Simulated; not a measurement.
Computed results, one entry a study.

```
Intervalley and intravalley deformation potentials of BeSe
1.0
     0.00000    2.54100    2.54100
     2.54100    0.00000    2.54100
     2.54100    2.54100    0.00000
Be Se
1 1
Direct
  0.00000 0.00000 0.00000
  0.75000 0.75000 0.75000
# method: DFT LDA, scalar-relativistic, plane waves, norm-conserving pseudopotentials
# program: unnamed code
# settings of one run: cutoff 1197.3 eV, 10×10×10 k-mesh, fixed occupations, PAW set nc
# cost: 3 runs, 3.7 min in all on 4 threads of Intel Xeon at 2.50GHz (Skylake/Cascade Lake), shared host (the runs of this entry)
# notes: The database entry behind the starting cell differs from later determinations by our own check (about 1.3 % short). Spin–orbit coupling is left out, which can shift and split bands of the heavier elements.
# conduction band, between equivalent X valleys, optical mode at 623 cm⁻¹: |D| = 17.6 eV/Å, |g| = 308 meV
# valence band, within the Γ valley, optical mode at 523 cm⁻¹: |D| = 5.33 eV/Å, |g| = 102 meV
```

[Launcher and loader lines and one remark on files are left out of these logs.]

[Logs are printed without paths, hosts, clocks, repeated set-up lines and the standing remarks that a program may print on its own settings, such as how far it seeks lower states.]

[Hosts, paths, dates, database ids (printed as entryN), source tags and the programs' standing remarks are cut or masked in the printed files.]
